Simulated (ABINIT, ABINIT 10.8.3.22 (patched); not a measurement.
## A GW run on Ca2Ge (Fm-3m) in ABINIT, with inputs changed

A base run on Ca2Ge (Fm-3m), then changed inputs.

Main program and level: ABINIT 10.8.3.22 (patched build); LDA and many-body steps on it, plane waves.

### Step 1. The structure

Symmetry: Fm-3m, No. 225, cubic system. Conventional cell: a = 7.187 Å, b = 7.187 Å, c = 7.187 Å, α = 90.00°, β = 90.00°, γ = 90.00°. Nearest to Ca lie 4 Ge at 3.11 Å. Ge has 8 Ca at 3.11 Å nearest. Farther neighbours are not listed.

Coordinates:

```cif
data_structure
_symmetry_space_group_name_H-M 'Fm-3m'
_symmetry_Int_Tables_number 225
_cell_length_a 7.1874
_cell_length_b 7.1874
_cell_length_c 7.1874
_cell_angle_alpha 90.000
_cell_angle_beta 90.000
_cell_angle_gamma 90.000
_cell_volume 371.29
loop_
_atom_site_label
_atom_site_type_symbol
_atom_site_symmetry_multiplicity
_atom_site_Wyckoff_symbol
_atom_site_fract_x
_atom_site_fract_y
_atom_site_fract_z
_atom_site_occupancy
Ca1 Ca 8 c 0.25000 0.25000 0.75000 1
Ge1 Ge 4 a 0.00000 0.00000 0.00000 1
```

The cell and positions are those that the Materials Project relaxed with its own functionals (PBE, PBE+U or r2SCAN), kept fixed.

### Step 2. Screening, 2×2×2 mesh, 48 bands, screening to 87.1 eV

This step: ABINIT 10.8.3.22 (patched build); RPA screening on LDA, plane waves, norm-conserving pseudopotentials.

The RPA dielectric matrix is built and inverted for each q.

The input, run.abi:

```
acell 3*1.0 Angstrom
rprim 
  -0.000000000000 3.593705330000 3.593705330000
  3.593705330000 -0.000000000000 3.593705330000
  3.593705330000 3.593705330000 -0.000000000000
ntypat 2
znucl 20 32
natom 3
typat 1 1 2
xred 
  0.750000000000 0.750000000000 0.750000000000
  0.250000000000 0.250000000000 0.250000000000
  0.000000000000 0.000000000000 0.000000000000
pp_dirpath "pseudos"
pseudos "Ca.upf, Ge.upf"
ecut 35
ngkpt 2 2 2
nshiftk 1
shiftk 0 0 0
kptopt 1
chksymbreak 0
istwfk *1
occopt 1
irdwfk 1
optdriver 3
nband 48
ecuteps 3.2
inclvkb 2
awtr 1
symchi 1
indata_prefix "in"
outdata_prefix "out"
tmpdata_prefix "tmp"
```

Started as:

```bash
> abinit run.abi > log
```

Output:

```text
.Version 10.8.3.22 of ABINIT. v10.8.2 released Aug 2026.

 Symmetries : space group Fm -3 m (#225); Bravais cF (face-center cubic)
[... echo of the input left out ...]
== DATASET  1 ==================================================================
-   mpi_nproc: 1, omp_nthreads: -1 (-1 if OMP is not activated)

--- !DatasetInfo
iteration_state: {dtset: 1, }
dimensions: {natom: 3, nkpt: 3, mband: 48, nsppol: 1, nspinor: 1, nspden: 1, mpw: 6230, }
cutoff_energies: {ecut:  35.0, pawecutdg:  -1.0, }
electrons: {nelect:   3.40000000E+01, charge:   0.00000000E+00, occopt:   1.00000000E+00, tsmear:   1.00000000E-02, }

 SCREENING: Calculation of the susceptibility and dielectric matrices

 Based on a program developped by R.W. Godby, V. Olevano, G. Onida, and L. Reining.
 Incorporated in ABINIT by V. Olevano, G.-M. Rignanese, and M. Torrent.
.Using double precision arithmetic ; gwpc =  8

[... cell and pseudopotentials left out ...]
--------------------------------------------------------------------------------

 ==== K-mesh for the wavefunctions ====
 Number of points in the irreducible wedge :     3
[... list of points left out ...]
 Together with 48 symmetry operations and time-reversal symmetry
 yields     8 points in the full Brillouin Zone.

 ==== Q-mesh for the screening function ====
 Number of points in the irreducible wedge :     3
[... list of points left out ...]
 Together with 48 symmetry operations and time-reversal symmetry
 yields     8 points in the full Brillouin Zone.

 setmesh: FFT mesh size selected  =    36x   36x   36
          total number of points  =        46656

 vcoul_init : cutoff-mode = AUXILIARY_FUNCTION
 q-points for optical limit:   1
     1)      0.000010    0.000020    0.000030

- screening: taking advantage of time-reversal symmetry
- Maximum band index for partially occupied states nbvw = 17
- Remaining bands to be divided among processors   nbcw = 31
- Number of bands treated by each node ~31

 Number of electrons calculated from density =   34.0000; Expected =   34.0000
 average of density, n =  0.054278
 r_s =    1.6384
 omega_plasma =   22.4734 [eV]

 calculating chi0 at frequencies [eV] :
  1    0.000000E+00    0.000000E+00
  2    0.000000E+00    2.247336E+01

--------------------------------------------------------------------------------
  q-point number  1        q = ( 0.000000, 0.000000, 0.000000) [r.l.u.]
--------------------------------------------------------------------------------
[... chi0 elements left out ...]
 For q-point:  0.000010 0.000020 0.000030
  dielectric constant =  62.9821
  dielectric constant without local fields =  83.7995

  Average fulfillment of the sum rule on Im[epsilon] for q-point    1 :     34.82  [%]
[... wings left out ...]
  q-point number  2        q = ( 0.500000, 0.000000, 0.000000) [r.l.u.]
--------------------------------------------------------------------------------
[... chi0 elements left out ...]
  Average fulfillment of the sum rule on Im[epsilon] for q-point    2 :     43.02  [%]

 [... 1 further q-points ...]
```

Elapsed: 10 s, on 1 MPI rank of Arm Neoverse V1, shared host; peak memory 0.24 GiB.

This step gave:

```yaml
eps_infinity_with_local_fields_on_this_mesh_along_the_program_s_q_direction: 62.98
the_same_without_local_fields: 83.80
plasma_frequency: 22.47 eV
plane_waves_in_the_screening_matrix: 169
```

Local fields lower ε∞ by 25 %. On a Γ-centred mesh this coarse the value itself is usually too large, while a short band sum pulls it down.

### Step 3. Base

The self-energy is evaluated for the states that the input lists, and the levels follow from it, in one-shot runs by the linearised quasiparticle equation.

This step: G0W0 on LDA, plane waves, norm-conserving pseudopotentials.

run.abi: that of step 2 with these lines changed.

```diff
@@ -24,8 +24,17 @@
 irdwfk 1
-optdriver 3
+optdriver 4
 nband 48
+gwcalctyp 0
+ecutsigx 35
+symsigma 1
+nkptgw 2
+kptgw 
+  0.5000000000 0.5000000000 0.0000000000
+  0.0000000000 0.0000000000 0.0000000000
+bdgw 
+  16 19
+  15 20
 ecuteps 3.2
-inclvkb 2
-awtr 1
-symchi 1
+irdscr 1
+ppmodel 1
 indata_prefix "in"
```

Started as:

```bash
> abinit run.abi > log
```

Output:

```text
.Version 10.8.3.22 of ABINIT. v10.8.2 released Aug 2026.

 Symmetries : space group Fm -3 m (#225); Bravais cF (face-center cubic)
[... echo of the input left out ...]
== DATASET  1 ==================================================================
-   mpi_nproc: 1, omp_nthreads: -1 (-1 if OMP is not activated)

--- !DatasetInfo
iteration_state: {dtset: 1, }
dimensions: {natom: 3, nkpt: 3, mband: 48, nsppol: 1, nspinor: 1, nspden: 1, mpw: 6230, }
cutoff_energies: {ecut:  35.0, pawecutdg:  -1.0, }
electrons: {nelect:   3.40000000E+01, charge:   0.00000000E+00, occopt:   1.00000000E+00, tsmear:   1.00000000E-02, }

 SIGMA: Calculation of the GW corrections

 Based on a program developped by R.W. Godby, V. Olevano, G. Onida, and L. Reining.
 Incorporated in ABINIT by V. Olevano, G.-M. Rignanese, and M. Torrent.
.Using double precision arithmetic ; gwpc =  8

[... cell and pseudopotentials left out ...]
--------------------------------------------------------------------------------

 ==== K-mesh for the wavefunctions ====
 Number of points in the irreducible wedge :     3
[... list of points left out ...]
 Together with 48 symmetry operations and time-reversal symmetry
 yields     8 points in the full Brillouin Zone.

 ==== Q-mesh for screening function ====
 Number of points in the irreducible wedge :     3
[... list of points left out ...]
 Together with 48 symmetry operations and time-reversal symmetry
 yields     8 points in the full Brillouin Zone.

 vcoul_init : cutoff-mode = AUXILIARY_FUNCTION
 q-points for optical limit:   1
     1)      0.000010    0.000020    0.000030
 setmesh: FFT mesh size selected  =    54x   54x   54
          total number of points  =       157464

 Number of electrons calculated from density =   34.0000; Expected =   34.0000
 average of density, n =  0.054278
 r_s =    1.6384
 omega_plasma =   22.4734 [eV]

 === KS Band Gaps ===
  >>>> For spin  1
   Minimum direct gap =   0.5482 [eV], located at k-point      :   0.5000  0.5000  0.0000
   Fundamental gap    =   0.5482 [eV], Top of valence bands at :   0.5000  0.5000  0.0000
                                       Bottom of conduction at :   0.5000  0.5000  0.0000
 SIGMA fundamental parameters:
 PLASMON POLE MODEL  1
 number of plane-waves for SigmaX                 6183
 number of plane-waves for SigmaC and W            169
 number of plane-waves for wavefunctions          6183
 number of bands                                    48
 number of independent spin polarizations            1
 number of spinorial components                      1
 number of k-points in IBZ                           3
 number of q-points in IBZ                           3
 number of symmetry operations                      48
 number of k-points in BZ                            8
 number of q-points in BZ                            8
 number of frequencies for dSigma/dE                 9
 frequency step for dSigma/dE [eV]                0.25
 number of omega for Sigma on real axis              0
 max omega for Sigma on real axis  [eV]           0.00
 zcut for avoiding poles [eV]                     0.10

 EPSILON^-1 parameters (SCR file):
 dimension of the eps^-1 matrix on file            169
 dimension of the eps^-1 matrix used               169
 number of plane-waves for wavefunctions          6183
 number of bands                                    48
 number of q-points in IBZ                           3
 number of frequencies                               2
 number of real frequencies                          1
 number of imag frequencies                          1

 matrix elements of self-energy operator (all in [eV])

 Perturbative Calculation

--- !SelfEnergy_ee
iteration_state: {dtset: 1, }
kpoint     : [   0.500,    0.500,    0.000, ]
spin       : 1
KS_gap     :    0.548
QP_gap     :    1.105
Delta_QP_KS:    0.557
data: !SigmaeeData |
     Band     E0 <VxcDFT>   SigX SigC(E0)      Z dSigC/dE  Sig(E)    E-E0       E
       16   3.440 -10.703 -12.366   1.918   0.774  -0.292 -10.505   0.198   3.637
       17   3.440 -10.703 -12.366   1.918   0.774  -0.292 -10.505   0.198   3.637
       18   3.988  -8.170  -3.892  -3.317   0.786  -0.272  -7.415   0.755   4.743
       19   5.084 -10.729  -5.225  -3.724   0.777  -0.287  -9.346   1.383   6.467

--- !SelfEnergy_ee
iteration_state: {dtset: 1, }
kpoint     : [   0.000,    0.000,    0.000, ]
spin       : 1
KS_gap     :    1.561
QP_gap     :    1.837
Delta_QP_KS:    0.275
data: !SigmaeeData |
     Band     E0 <VxcDFT>   SigX SigC(E0)      Z dSigC/dE  Sig(E)    E-E0       E
       15   3.044 -10.949 -11.991   1.655   0.772  -0.296 -10.476   0.473   3.517
       16   3.044 -10.949 -11.991   1.655   0.772  -0.296 -10.476   0.473   3.517
       17   3.044 -10.949 -11.991   1.655   0.772  -0.296 -10.476   0.473   3.517
       18   4.606  -9.138  -4.890  -3.296   0.786  -0.272  -8.390   0.748   5.354
       19   5.251 -11.827  -5.754  -3.907   0.772  -0.295 -10.155   1.672   6.923
       20   5.251 -11.827  -5.754  -3.907   0.772  -0.295 -10.155   1.672   6.923

== END DATASET(S) ==============================================================
================================================================================

 -outvars: echo values of variables after computation  --------
           etotal      0.0000000000E+00
            nband          48
             nkpt           3
          spgroup         225
 [... the other variables as echoed above ...]

 Calculation completed.
```

Run time: 7.2 s. Hardware: 1 MPI rank; peak memory 0.3 GiB.

This step gave:

| Property | Result |
| --- | --- |
| G0W0 gap on the points computed | 1.106 eV |
| starting gap on the mesh | 0.5483 eV |
| k of the valence top | 0.5, 0.5, 0 |
| k of the conduction bottom | 0.5, 0.5, 0 |
| Z at the valence top | 0.774 |
| Z at the conduction bottom | 0.786 |
| least direct G0W0 gap on the computed points | 1.106 eV |

The gap on the mesh goes from 0.55 eV to 1.11 eV, a correction of +0.56 eV.

### Step 4. Broadening of the poles

run.abi: that of step 3 with these lines changed.

```diff
@@ -39,2 +39,3 @@
 ppmodel 1
+zcut 0.01 eV
 indata_prefix "in"
```

Started as:

```bash
> abinit run.abi > log
```

Output:

```text
.Version 10.8.3.22 of ABINIT. v10.8.2 released Aug 2026.

 Symmetries : space group Fm -3 m (#225); Bravais cF (face-center cubic)
[... echo of the input left out ...]
== DATASET  1 ==================================================================
-   mpi_nproc: 1, omp_nthreads: -1 (-1 if OMP is not activated)

--- !DatasetInfo
iteration_state: {dtset: 1, }
dimensions: {natom: 3, nkpt: 3, mband: 48, nsppol: 1, nspinor: 1, nspden: 1, mpw: 6230, }
cutoff_energies: {ecut:  35.0, pawecutdg:  -1.0, }
electrons: {nelect:   3.40000000E+01, charge:   0.00000000E+00, occopt:   1.00000000E+00, tsmear:   1.00000000E-02, }

 SIGMA: Calculation of the GW corrections

 Based on a program developped by R.W. Godby, V. Olevano, G. Onida, and L. Reining.
 Incorporated in ABINIT by V. Olevano, G.-M. Rignanese, and M. Torrent.
.Using double precision arithmetic ; gwpc =  8

[... cell and pseudopotentials left out ...]
--------------------------------------------------------------------------------

 ==== K-mesh for the wavefunctions ====
 Number of points in the irreducible wedge :     3
[... list of points left out ...]
 Together with 48 symmetry operations and time-reversal symmetry
 yields     8 points in the full Brillouin Zone.

 ==== Q-mesh for screening function ====
 Number of points in the irreducible wedge :     3
[... list of points left out ...]
 Together with 48 symmetry operations and time-reversal symmetry
 yields     8 points in the full Brillouin Zone.

 vcoul_init : cutoff-mode = AUXILIARY_FUNCTION
 q-points for optical limit:   1
     1)      0.000010    0.000020    0.000030
 setmesh: FFT mesh size selected  =    54x   54x   54
          total number of points  =       157464

 Number of electrons calculated from density =   34.0000; Expected =   34.0000
[...]
number of omega for Sigma on real axis              0
 max omega for Sigma on real axis  [eV]           0.00
 zcut for avoiding poles [eV]                     0.01

 EPSILON^-1 parameters (SCR file):
 dimension of the eps^-1 matrix on file            169
 dimension of the eps^-1 matrix used               169
 number of plane-waves for wavefunctions          6183
 number of bands                                    48
 number of q-points in IBZ                           3
 number of frequencies                               2
 number of real frequencies                          1
 number of imag frequencies                          1

 matrix elements of self-energy operator (all in [eV])

 Perturbative Calculation

--- !SelfEnergy_ee
iteration_state: {dtset: 1, }
kpoint     : [   0.500,    0.500,    0.000, ]
spin       : 1
KS_gap     :    0.548
QP_gap     :    1.105
Delta_QP_KS:    0.557
data: !SigmaeeData |
     Band     E0 <VxcDFT>   SigX SigC(E0)      Z dSigC/dE  Sig(E)    E-E0       E
       16   3.440 -10.703 -12.366   1.918   0.774  -0.292 -10.505   0.198   3.637
       17   3.440 -10.703 -12.366   1.918   0.774  -0.292 -10.505   0.198   3.637
       18   3.988  -8.170  -3.892  -3.317   0.786  -0.272  -7.415   0.755   4.743
[...]
--- !SelfEnergy_ee
iteration_state: {dtset: 1, }
kpoint     : [   0.000,    0.000,    0.000, ]
spin       : 1
KS_gap     :    1.561
QP_gap     :    1.837
Delta_QP_KS:    0.275
data: !SigmaeeData |
     Band     E0 <VxcDFT>   SigX SigC(E0)      Z dSigC/dE  Sig(E)    E-E0       E
[...]
19   5.251 -11.827  -5.754  -3.907   0.772  -0.295 -10.155   1.672   6.923
       20   5.251 -11.827  -5.754  -3.907   0.772  -0.295 -10.155   1.672   6.923

== END DATASET(S) ==============================================================
================================================================================

 -outvars: echo values of variables after computation  --------
           etotal      0.0000000000E+00
            nband          48
             nkpt           3
          spgroup         225
 [... the other variables as echoed above ...]

 Calculation completed.
```

It took 7.2 s on 1 MPI rank; peak memory 0.3 GiB.

This step gave:

- G0W0 gap on the points computed: 1.106 eV
- starting gap on the mesh: 0.5483 eV
- k of the valence top: 0.5, 0.5, 0
- k of the conduction bottom: 0.5, 0.5, 0
- Z at the valence top: 0.774
- Z at the conduction bottom: 0.786
- least direct G0W0 gap on the computed points: 1.106 eV

Against G0W0 in ABINIT (2×2×2 mesh, 48 bands, screening to 87.1 eV, Godby-Needs plasmon pole), the gap moves by +0.000 eV.

### Step 5. Fewer bands in the self-energy

run.abi: that of step 4 with these lines changed.

```diff
@@ -25,3 +25,3 @@
 optdriver 4
-nband 48
+nband 27
 gwcalctyp 0
@@ -39,3 +39,2 @@
 ppmodel 1
-zcut 0.01 eV
 indata_prefix "in"
```

Started as:

```bash
> abinit run.abi > log
```

Output:

```text
.Version 10.8.3.22 of ABINIT. v10.8.2 released Aug 2026.

 Symmetries : space group Fm -3 m (#225); Bravais cF (face-center cubic)
[... echo of the input left out ...]
== DATASET  1 ==================================================================
-   mpi_nproc: 1, omp_nthreads: -1 (-1 if OMP is not activated)

--- !DatasetInfo
iteration_state: {dtset: 1, }
dimensions: {natom: 3, nkpt: 3, mband: 27, nsppol: 1, nspinor: 1, nspden: 1, mpw: 6230, }
cutoff_energies: {ecut:  35.0, pawecutdg:  -1.0, }
electrons: {nelect:   3.40000000E+01, charge:   0.00000000E+00, occopt:   1.00000000E+00, tsmear:   1.00000000E-02, }

 SIGMA: Calculation of the GW corrections

 Based on a program developped by R.W. Godby, V. Olevano, G. Onida, and L. Reining.
 Incorporated in ABINIT by V. Olevano, G.-M. Rignanese, and M. Torrent.
.Using double precision arithmetic ; gwpc =  8

[... cell and pseudopotentials left out ...]
--------------------------------------------------------------------------------

 ==== K-mesh for the wavefunctions ====
 Number of points in the irreducible wedge :     3
[... list of points left out ...]
 Together with 48 symmetry operations and time-reversal symmetry
 yields     8 points in the full Brillouin Zone.

 ==== Q-mesh for screening function ====
 Number of points in the irreducible wedge :     3
[... list of points left out ...]
 Together with 48 symmetry operations and time-reversal symmetry
 yields     8 points in the full Brillouin Zone.

 vcoul_init : cutoff-mode = AUXILIARY_FUNCTION
 q-points for optical limit:   1
     1)      0.000010    0.000020    0.000030
 setmesh: FFT mesh size selected  =    54x   54x   54
          total number of points  =       157464

 Number of electrons calculated from density =   34.0000; Expected =   34.0000
[...]
number of omega for Sigma on real axis              0
 max omega for Sigma on real axis  [eV]           0.00
 zcut for avoiding poles [eV]                     0.10

 EPSILON^-1 parameters (SCR file):
 dimension of the eps^-1 matrix on file            169
 dimension of the eps^-1 matrix used               169
 number of plane-waves for wavefunctions          6183
 number of bands                                    48
 number of q-points in IBZ                           3
 number of frequencies                               2
 number of real frequencies                          1
 number of imag frequencies                          1

 matrix elements of self-energy operator (all in [eV])

 Perturbative Calculation

--- !SelfEnergy_ee
iteration_state: {dtset: 1, }
kpoint     : [   0.500,    0.500,    0.000, ]
spin       : 1
KS_gap     :    0.548
QP_gap     :    0.928
Delta_QP_KS:    0.380
data: !SigmaeeData |
     Band     E0 <VxcDFT>   SigX SigC(E0)      Z dSigC/dE  Sig(E)    E-E0       E
       16   3.440 -10.703 -12.366   2.961   0.798  -0.254  -9.668   1.035   4.475
       17   3.440 -10.703 -12.366   2.961   0.798  -0.254  -9.668   1.035   4.475
       18   3.988  -8.170  -3.892  -2.523   0.807  -0.239  -6.754   1.416   5.403
[...]
--- !SelfEnergy_ee
iteration_state: {dtset: 1, }
kpoint     : [   0.000,    0.000,    0.000, ]
spin       : 1
KS_gap     :    1.561
QP_gap     :    2.108
Delta_QP_KS:    0.547
data: !SigmaeeData |
     Band     E0 <VxcDFT>   SigX SigC(E0)      Z dSigC/dE  Sig(E)    E-E0       E
[...]
19   5.251 -11.827  -5.754  -3.139   0.791  -0.265  -9.507   2.320   7.572
       20   5.251 -11.827  -5.754  -3.139   0.791  -0.265  -9.507   2.320   7.572

== END DATASET(S) ==============================================================
================================================================================

 -outvars: echo values of variables after computation  --------
           etotal      0.0000000000E+00
            nband          27
             nkpt           3
          spgroup         225
 [... the other variables as echoed above ...]

 Calculation completed.
```

Elapsed: 5.9 s, on 1 MPI rank; peak memory 0.29 GiB.

Numbers from this step:

| Item | Value |
| --- | --- |
| G0W0 gap on the points computed | 0.9280 eV |
| starting gap on the mesh | 0.5483 eV |
| k of the valence top | 0.5, 0.5, 0 |
| k of the conduction bottom | 0.5, 0.5, 0 |
| Z at the valence top | 0.798 |
| Z at the conduction bottom | 0.807 |
| least direct G0W0 gap on the computed points | 0.9280 eV |

(Continued in part 2 of 3.)

[Paths, hosts, dates, memory and timing lines, banners, echoed tables and standing remarks are left out of the program output.]

[Logs are printed without paths, hosts, clocks, repeated set-up lines and the standing remarks that a program may print on its own settings, such as how far it seeks lower states.]

[Runs of the session that timed out or met a known fault of the program may be left out.]

[Hosts, paths, dates, database ids (printed as entryN), source tags and the programs' standing remarks are cut or masked in the printed files.]

[G0W0 gaps are taken among the corrected bands and points alone; a level outside them can change the order at an edge.]

[Where the unnamed code stands beside ABINIT at settings called matched, ABINIT's density can come from a denser mesh and the files from another edition; pairs whose starting gaps differed by over 0.03 eV were left out, so agreement reads better than it is.]
